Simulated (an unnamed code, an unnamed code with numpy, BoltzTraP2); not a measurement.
## AgBr: Seebeck coefficient, 300 K against p-type doping, fitted and tested on a withheld row

System: AgBr, 1 Ag and 1 Br in the cell, space group F-43m. Cell as run: a = 4.263, b = 4.263, c = 4.263 Å, angles 60.0, 60.0, 60.0°, 2 atoms. From the study “AgBr: band edges, effective masses and transport”.

Method: DFT LDA, scalar-relativistic, plane waves, PAW (unnamed code). Settings shared by all rows: cutoff 420 eV. The valence top is 3-fold degenerate, so holes have several branches whose masses depend on direction. Spin–orbit coupling, left out here, would split a branch off, which lowers the hole density of states and the p-type Seebeck coefficient. Semilocal functionals usually give gaps that are too small, and light masses that are too light along with them. Spin–orbit coupling is left out, which can shift and split bands of the heavier elements.

Boltzmann transport in rigid bands with a constant relaxation time, without phonon drag. Mean of the diagonal.

Results; the value marked ? is withheld:

| p-type doping (cm⁻³) | Seebeck coefficient, 300 K (μV/K) |
| --- | --- |
| 1.000e17 | 814.4 |
| 1.000e18 | ? |
| 3.000e18 | 521.5 |
| 1.000e19 | 418.2 |
| 3.000e19 | 324.7 |
| 1.000e20 | 225.1 |
| 3.000e20 | 141.5 |
| 1.000e21 | 72.3 |

**Question.** Fit the rows given and predict the Seebeck coefficient, 300 K at p-type doping = 1.000e18 cm⁻³.

**Law.** For a non-degenerate semiconductor the Seebeck coefficient moves by (k/e) ln 10 = 198 μV/K for each decade of carriers, a straight line in log10 n. Only rows with |S| over 200 μV/K (a picked bound, near the onset of degeneracy) and past any maximum of |S| are used. In symbols, S = c0 + c1 log10 n, with Seebeck coefficient, 300 K in μV/K.

**Fit.** Least squares on 5 rows: the means are 18.7908 for log10 n and 460.78 for the value; the sums about the means are Sxx = 5.28223 and Sxy = -1039.59. So c1 = Sxy/Sxx = -196.808 and c0 = 460.78 − c1 × 18.7908 = 4158.96.

```csv
p-type doping (cm⁻³),log10 n,computed,fit,computed − fit
1.000e17,17,814.4,813.22,1.18
3.000e18,18.477,521.5,522.54,-1.04
1.000e19,19,418.2,419.61,-1.41
3.000e19,19.477,324.7,325.73,-1.03
1.000e20,20,225.1,222.80,2.30
```

The slope is -197 μV/K a decade, 99 % of the non-degenerate 198.

**Prediction.** At p-type doping = 1.000e18 cm⁻³, log10 n = 18, so the law predicts 616.42 μV/K. The computed value is 616.0 μV/K, 0.42 below the prediction (0.1 % of it). The row lies between fitted rows, so this is an interpolation. The miss is smaller than the rms residual of the fit, 1.47.

Wall times in the study that this comes from, which may hold more runs than are used here (unnamed code, LDA, AgBr, 2 atoms, cutoff 420 eV), all on 2 threads of Arm Neoverse V2, shared host:

| run | k-mesh | dense mesh | runs | wall time |
| --- | --- | --- | --- | --- |
| SCF | 6×6×6 | – | 1 | 1.3 s |
| cell relaxation | 8×8×8 | – | 3 | 2.9 to 7.6 s each |
| SCF | 8×8×8 | – | 1 | 32 s |
| SCF, dense-mesh levels and bands, from a saved state | 8×8×8 | 20×20×20 | 1 | 12 s |
| SCF and states at listed k-points, from a saved state | 8×8×8 | – | 1 | 5.6 s |

[Launcher and loader lines and one remark on files are left out of these logs.]

[Logs are printed without paths, hosts, clocks, repeated set-up lines and the standing remarks that a program may print on its own settings, such as how far it seeks lower states.]

[Hosts, paths, dates, database ids (printed as entryN), source tags and the programs' standing remarks are cut or masked in the printed files.]
